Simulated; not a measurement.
Related calculations, starting from TiO2 (Rutile).

```
Ti O
1.0
     4.59220    0.00000    0.00000
     0.00000    4.59220    0.00000
     0.00000    0.00000    2.95740
Ti O
2 4
Direct
  0.00000 0.00000 0.00000
  0.50000 0.50000 0.50000
  0.30496 0.30496 0.00000
  0.19504 0.80496 0.50000
  0.69504 0.69504 0.00000
  0.80496 0.19504 0.50000
```

The cell and positions come from the Crystallography Open Database and are kept as given unless a step says otherwise.

G0W0 on PBE, 4×4×6 mesh, hard PAW files, bands and screening cutoff raised together. Program: an electronic-structure code.

```tsv
run	1000 / bands	G0W0 gap (eV)
1073 bands, 380 eV	0.932	3.324
394 bands, 190 eV	2.538	3.269
187 bands, 110 eV	5.348	3.239
```

**Question.** Fit the values against 1000 / bands by a straight line and predict the withheld run, 652 bands, 270 eV (1000 / bands = 1.534). How good is the prediction?

Least squares: the means are x = 2.939 and y = 3.277 eV; Σ(x − x̄)(y − ȳ) = -0.1818 and Σ(x − x̄)² = 9.99, so the slope is -0.0182.

G0W0: 3.331 −0.01820 x eV, with an r.m.s. residual of 0.011 eV. It predicts 3.303 eV; the run gave 3.300 eV, a miss of −0.003 eV, 4 % of the range of the series. The miss is well under the scatter of the fit, which is partly luck.

With all rows in place the slope between neighbours lies between -0.03843 and -0.01082, so the series is no line and its intercept is not to be trusted; the two rows nearest to it give 3.359 eV.

Limits: not at the basis limit.

Wall times in the study that this comes from, which may hold more runs than are used here (G0W0, PBE, TiO2, 6 atoms, k-mesh 4×4×6, cutoff 930 eV, contour deformation), all on 1 × NVIDIA H100 80GB HBM3 (shared by up to 3 runs) with 4 threads of AMD EPYC 7R13 (Zen 3), shared host:

| empty bands | screening cutoff | wall time |
| --- | --- | --- |
| 163 | 110 eV | 17 s |
| 370 | 190 eV | 38 s |
| 628 | 270 eV | 72 s |
| 1049 | 380 eV | 2.9 min |

[Paths, hosts, dates, memory and timing lines, banners, echoed tables and standing remarks are left out of the program output.]

[Logs are printed without paths, hosts, clocks, repeated set-up lines and the standing remarks that a program may print on its own settings, such as how far it seeks lower states.]

[Runs of the session that timed out or met a known fault of the program may be left out.]

[Cells called generated may have been cut or substituted from an entry of the Crystallography Open Database or the Materials Project.]

[Hosts, paths, dates, database ids (printed as entryN), source tags and the programs' standing remarks are cut or masked in the printed files.]
